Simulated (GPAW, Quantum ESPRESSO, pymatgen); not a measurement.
# Which functional reproduces the cell of WSe2?

A determination of WSe2 (doi:10.1016/0022-4596(87)90057-0, 1987; from the Crystallography Open Database) has the symmetry P6_3/mmc by its coordinates and, in the standard setting, a = 3.2820 Å, c = 12.9600 Å; the temperature isn't stated. Of 1 other database entry left by a screen for date, conditions and known doubts (one for each paper, copies merged, outliers from papers on other subjects dropped), 1 agrees within 0.3 % on the edges; its volume differs by +0.6 %. The calculations give a static lattice, without the thermal and zero-point expansion that the measured cell holds, so a cell somewhat smaller than measured can be the better one. The base settings aren't converged: a higher cutoff moves the PBE volume by +5.5 %. How near does each level of theory come, and at what cost?

Main program and level: Quantum ESPRESSO 7.5; plane-wave DFT, scalar-relativistic, without spin-orbit coupling; levels PBE, PBEsol, LDA, rVV10, rev-vdW-DF2 and PBE-D3(BJ), program as each step says.

This is a report of a sequence of runs, with most program output left out.

### Step 1. Starting point

The structure is hexagonal, space group P6_3/mmc (No. 194). Conventional cell: a = 3.282 Å, b = 3.282 Å, c = 12.960 Å, α = 90.00°, β = 90.00°, γ = 120.00°. W has 6 Se at 2.53 Å nearest. Nearest to Se lie 3 W at 2.53 Å. Farther neighbours and most contacts between anions are not listed.

Structure file:

```cif
data_structure
_symmetry_space_group_name_H-M 'P6_3/mmc'
_symmetry_Int_Tables_number 194
_cell_length_a 3.2820
_cell_length_b 3.2820
_cell_length_c 12.9600
_cell_angle_alpha 90.000
_cell_angle_beta 90.000
_cell_angle_gamma 120.000
_cell_volume 120.90
loop_
_atom_site_label
_atom_site_type_symbol
_atom_site_symmetry_multiplicity
_atom_site_Wyckoff_symbol
_atom_site_fract_x
_atom_site_fract_y
_atom_site_fract_z
_atom_site_occupancy
W1 W 2 c 0.33333 0.66667 0.25000 1
Se1 Se 4 f 0.33333 0.66667 0.62110 1
```

### Step 2. PBE, the base run (Quantum ESPRESSO, GBRV 1.5 ultrasoft)

The work starts with PBE at the base settings of this series. The cutoff is 544 eV.

Contents of pw.in:

```
&control
  calculation = 'vc-relax'
  pseudo_dir = './'
  outdir = './tmp'
  disk_io = 'none'
  tstress = .true.
  tprnfor = .true.
  forc_conv_thr = 3.89e-04
  etot_conv_thr = 1.0e-4
  nstep = 60
/
&system
  ibrav = 0
  nat = 6
  ntyp = 2
  ecutwfc = 40
  ecutrho = 240
  occupations = 'smearing'
  smearing = 'fd'
  degauss = 0.00367
/
&electrons
  conv_thr = 3.0e-08
  mixing_beta = 0.4
  electron_maxstep = 120
/
&ions
/
&cell
  press_conv_thr = 0.15
/
ATOMIC_SPECIES
  W 183.840 w_pbe_v1.2.uspp.F.UPF
  Se 78.971 se_pbe_v1.uspp.F.UPF
CELL_PARAMETERS angstrom
  3.28200000 0.00000000 0.00000000
  -1.64100000 2.84229538 0.00000000
  0.00000000 0.00000000 12.96000000
ATOMIC_POSITIONS crystal
  W 0.33333333 0.66666667 0.25000000
  W 0.66666667 0.33333333 0.75000000
  Se 0.33333333 0.66666667 0.62110000
  Se 0.66666667 0.33333333 0.12110000
  Se 0.33333333 0.66666667 0.87890000
  Se 0.66666667 0.33333333 0.37890000
K_POINTS automatic
  9 9 2 0 0 0
```

Command:

```bash
OMP_NUM_THREADS=1 mpirun -n 4 pw.x -nk 4 -in pw.in > pw.x.log
```

Run time: 2.9 min. Hardware: 4 MPI ranks of Arm Neoverse V2, shared host; peak memory 0.73 GiB.

The steps of the relaxation:

```tsv
step	energy less that of the first step (eV)	largest force (eV/Å)	volume (Å³)
1	0.0000	0.3019	120.90
2	-0.0331	0.1514	123.26
3	-0.0357	0.1436	123.64
4	-0.0382	0.1234	124.01
5	-0.0412	0.0945	124.51
6	-0.0443	0.0604	125.15
7	-0.0474	0.0234	125.94
8	-0.0503	0.0142	126.93
9	-0.0530	0.0407	128.01
10	-0.0551	0.0391	128.75
11	-0.0563	0.0161	128.99
12	-0.0564	0.0026	128.82
13	-0.0564	0.0004	128.68
14	-0.1071	0.0042	128.68
```

```tsv
conventional cell, symmetrised	before	after	change
a (Å)	3.282	3.310	+0.9 %
b (Å)	3.282	3.310	+0.9 %
c (Å)	12.960	13.559	+4.6 %
volume (Å³/atom)	20.15	21.45	+6.4 %
```

The atoms that moved most (Å, as changes of fractional coordinates times the final cell):

```tsv
atom	dx	dy	dz	length
Se3	0.000	0.000	0.066	0.066
Se5	0.000	0.000	-0.066	0.066
Se6	0.000	0.000	-0.066	0.066
Se4	0.000	0.000	0.066	0.066
```

The relaxed structure:

```cif
data_structure
_symmetry_space_group_name_H-M 'P 1'
_symmetry_Int_Tables_number 1
_cell_length_a 3.3104
_cell_length_b 3.3104
_cell_length_c 13.5595
_cell_angle_alpha 90.000
_cell_angle_beta 90.000
_cell_angle_gamma 120.000
_cell_volume 128.68
loop_
_atom_site_label
_atom_site_type_symbol
_atom_site_fract_x
_atom_site_fract_y
_atom_site_fract_z
_atom_site_occupancy
W1 W 0.33333 0.66667 0.25000 1
W2 W 0.66667 0.33333 0.75000 1
Se3 Se 0.33333 0.66667 0.62599 1
Se4 Se 0.66667 0.33333 0.12599 1
Se5 Se 0.33333 0.66667 0.87401 1
Se6 Se 0.66667 0.33333 0.37401 1
```

Quantum ESPRESSO ends a cell relaxation with one calculation on a basis chosen anew, whose energy isn't comparable with those of the walk. The program keeps the symmetry of the start, so no distortion to lower symmetry was tested.

Conventional cell: a = 3.3104 Å (+0.86 %), c = 13.5595 Å (+4.63 %); volume 21.447 Å³ an atom.

PBE: volume error +6.4 %.

### Step 3. PBEsol

PBEsol was built with lattice constants of solids in mind.

Edit pw.in of step 2 so:

```diff
@@ -32,4 +32,4 @@
 ATOMIC_SPECIES
-  W 183.840 w_pbe_v1.2.uspp.F.UPF
-  Se 78.971 se_pbe_v1.uspp.F.UPF
+  W 183.840 w_pbesol_v1.2.uspp.F.UPF
+  Se 78.971 se_pbesol_v1.uspp.F.UPF
 CELL_PARAMETERS angstrom
```

Run time: 2.4 min. Hardware: 4 MPI ranks; peak memory 0.73 GiB.

Conventional cell: a = 3.2613 Å (-0.63 %), c = 12.8935 Å (-0.51 %); volume 19.794 Å³ an atom.

PBEsol: volume error -1.8 %, against +6.4 % for PBE; the edges move by 4.91 % at most.

### Step 4. LDA

The local density approximation comes next; it usually gives cells that are too small.

Edit pw.in of step 3 so:

```diff
@@ -32,4 +32,4 @@
 ATOMIC_SPECIES
-  W 183.840 w_pbesol_v1.2.uspp.F.UPF
-  Se 78.971 se_pbesol_v1.uspp.F.UPF
+  W 183.840 w_lda_v1.2.uspp.F.UPF
+  Se 78.971 se_lda_v1.uspp.F.UPF
 CELL_PARAMETERS angstrom
```

Wall time 2.4 min (4 MPI ranks); peak memory 0.73 GiB; 9.7 min of CPU time.

Conventional cell: a = 3.2415 Å (-1.24 %), c = 12.6394 Å (-2.47 %); volume 19.168 Å³ an atom.

LDA: volume error -4.9 %, against +6.4 % for PBE; the edges move by 6.79 % at most.

### Step 5. rVV10

rVV10 joins a stiff exchange to a nonlocal correlation term; it runs on the PBE potentials.

Edit pw.in of step 4 so:

```diff
@@ -20,2 +20,3 @@
   degauss = 0.00367
+  input_dft = 'rvv10'
 /
@@ -32,4 +33,4 @@
 ATOMIC_SPECIES
-  W 183.840 w_lda_v1.2.uspp.F.UPF
-  Se 78.971 se_lda_v1.uspp.F.UPF
+  W 183.840 w_pbe_v1.2.uspp.F.UPF
+  Se 78.971 se_pbe_v1.uspp.F.UPF
 CELL_PARAMETERS angstrom
```

The job ended after 2.6 min (4 MPI ranks; peak memory 0.79 GiB; 11 min of CPU time).

Conventional cell: a = 3.3385 Å (+1.72 %), c = 12.9884 Å (+0.22 %); volume 20.894 Å³ an atom.

rVV10: volume error +3.7 %, against +6.4 % for PBE; the edges move by 4.21 % at most.

### Step 6. rev-vdW-DF2

rev-vdW-DF2 pairs the second vdW-DF kernel with a softer exchange; it runs on the PBE potentials.

Edit pw.in of step 5 so:

```diff
@@ -20,3 +20,3 @@
   degauss = 0.00367
-  input_dft = 'rvv10'
+  input_dft = 'vdw-df2-b86r'
 /
```

It took 2.5 min on 4 MPI ranks; peak memory 0.82 GiB; 10 min of CPU time.

Conventional cell: a = 3.2929 Å (+0.33 %), c = 12.9434 Å (-0.13 %); volume 20.257 Å³ an atom.

rev-vdW-DF2: volume error +0.5 %, against +6.4 % for PBE; the edges move by 4.54 % at most.

### Step 7. PBE (GPAW)

Another program, GPAW, with other potentials tests how much of the PBE result belongs to the implementation.

Contents of run.py:

```python
from ase import Atoms
from ase.constraints import FixSymmetry
from ase.filters import FrechetCellFilter
from ase.optimize import BFGS
from ase.parallel import parprint
from gpaw import GPAW, PW, FermiDirac

atoms = Atoms(["W", "W", "Se", "Se", "Se", "Se"],
              cell=[[3.282, 0.0, 0.0], [-1.641, 2.84229538, 0.0], [0.0, 0.0, 12.96]],
              scaled_positions=[[0.33333333, 0.66666667, 0.25], [0.66666667, 0.33333333, 0.75], [0.33333333, 0.66666667, 0.6211], [0.66666667, 0.33333333, 0.1211], [0.33333333, 0.66666667, 0.8789], [0.66666667, 0.33333333, 0.3789]],
              pbc=True)
atoms.calc = GPAW(mode=PW(700), xc="PBE", kpts={"size": (9, 9, 2), "gamma": True},
                  occupations=FermiDirac(0.05), convergence={"density": 1e-6}, maxiter=150, txt="gpaw.txt")
atoms.set_constraint(FixSymmetry(atoms))
opt = BFGS(FrechetCellFilter(atoms), trajectory="relax.traj")
done = opt.run(fmax=0.01, steps=60)
parprint("converged:", done)
parprint("cell:", atoms.cell.cellpar().round(5))
parprint("pressure (GPa): %.3f" % (-atoms.get_stress()[:3].mean() * 160.21766))
```

Command:

```bash
OMP_NUM_THREADS=1 mpirun -n 4 gpaw python run.py > run.log
```

Conventional cell: a = 3.3208 Å (+1.18 %), c = 15.0860 Å (+16.40 %); volume 24.013 Å³ an atom.

PBE (GPAW): volume error +19.2 %, against +6.4 % for PBE; the edges move by 11.26 % at most; the base run's own cutoff isn't converged, which accounts for part at most of it.

### Step 8. PBE-D3(BJ)

A dispersion term is added to PBE, to see how much it pulls the cell in.

Edit pw.in of step 6 so:

```diff
@@ -20,3 +20,5 @@
   degauss = 0.00367
-  input_dft = 'vdw-df2-b86r'
+  vdw_corr = 'dft-d3'
+  dftd3_version = 4
+  dftd3_threebody = .false.
 /
```

Command:

```bash
OMP_NUM_THREADS=1 mpirun -n 4 pw.x -nk 4 -in pw.in > pw.x.log
```

The job ended after 2.2 min (4 MPI ranks; peak memory 0.73 GiB; 8.7 min of CPU time).

Conventional cell: a = 3.2685 Å (-0.41 %), c = 12.6517 Å (-2.38 %); volume 19.509 Å³ an atom.

PBE-D3(BJ): volume error -3.2 %, against +6.4 % for PBE; the edges move by 6.69 % at most.

### Step 9. All runs together

```tsv
run	Δa (%)	Δc (%)	c/a	ΔV (%)	largest atom shift from the start (Å)	wall time
PBE	+0.86	+4.63	4.0961	+6.4	0.066	2.9 min
PBEsol	-0.63	-0.51	3.9535	-1.8	0.016	2.4 min
LDA	-1.24	-2.47	3.8993	-4.9	0.042	2.4 min
rVV10	+1.72	+0.22	3.8905	+3.7	0.024	2.6 min
rev-vdW-DF2	+0.33	-0.13	3.9307	+0.5	0.017	2.5 min
PBE (GPAW)	+1.18	+16.40	4.5429	+19.2	0.266	-
PBE-D3(BJ)	-0.41	-2.38	3.8708	-3.2	0.057	2.2 min
```

The measured c/a is 3.9488. Shifts are changes of fractional coordinates times the final cell. Quantum ESPRESSO times are on 4 MPI ranks of Arm Neoverse V2, shared host.

### Step 10. Outcome

| Item | Value |
| --- | --- |
| measured volume | 20.149 Å³ an atom |
| range over the levels shown, base settings | -4.9 to +6.4 % |
| a, rev-vdW-DF2 | 3.2929 Å (measured 3.2820 Å) |
| c, rev-vdW-DF2 | 12.9434 Å (measured 12.9600 Å) |

In words: Among the levels shown here at base settings, second runs of a level in another program or with other potentials apart, nearest the measured volume is rev-vdW-DF2 (+0.5 %) and furthest PBE (+6.4 %). Thermal and zero-point motion add to the measured volume, from a few tenths of a percent in stiff or open networks to a few percent in soft salts, soft metals and crystals of the lightest elements, and a static lattice lacks it, so the fair target lies somewhat below the measured value, by an amount that wasn't calculated. The other entries differ from the reference by up to 0.6 % in volume. The order among levels that lie close together is therefore not settled, and convergence was looked at for the base level at most. LDA and PBE bracket the measured volume, as they mostly do. Dispersion changes the volume by -9.6 points in PBE-D3(BJ). PBE (GPAW) lands +12.7 points from the PBE run in Quantum ESPRESSO (single edges by up to 11.8 %); the base run's own cutoff isn't converged, which accounts for part at most of it. A further PBE run with a higher cutoff moved an edge by 4.82 % and the volume by +5.5 %, so the base settings aren't converged to better than that, and agreement or rank within it isn't safe. The structure is made of layers or chains that weak forces hold together. Along that direction a level without dispersion stops on a nearly flat energy surface, so its cell there is poorly defined and sensitive to settings. No run shown here has spin-orbit coupling, which can matter for elements this heavy. Among the Quantum ESPRESSO levels shown, wall times run from 2.2 min (PBE-D3(BJ)) to 2.9 min (PBE); they depend on the number of relaxation steps and on a shared host as well as on the functional. The series held 12 more runs that this account leaves out, of which 2 used unsound settings on purpose. Further levels at base settings are among them, so «nearest», «furthest» and the ranges hold for the levels shown alone.

[Logs are printed without paths, hosts, clocks, repeated set-up lines and the standing remarks that a program may print on its own settings, such as how far it seeks lower states.]

[Hosts, paths, dates, database ids (printed as entryN), source tags and the programs' standing remarks are cut or masked in the printed files.]

[Quantum ESPRESSO's closing line is left out.]
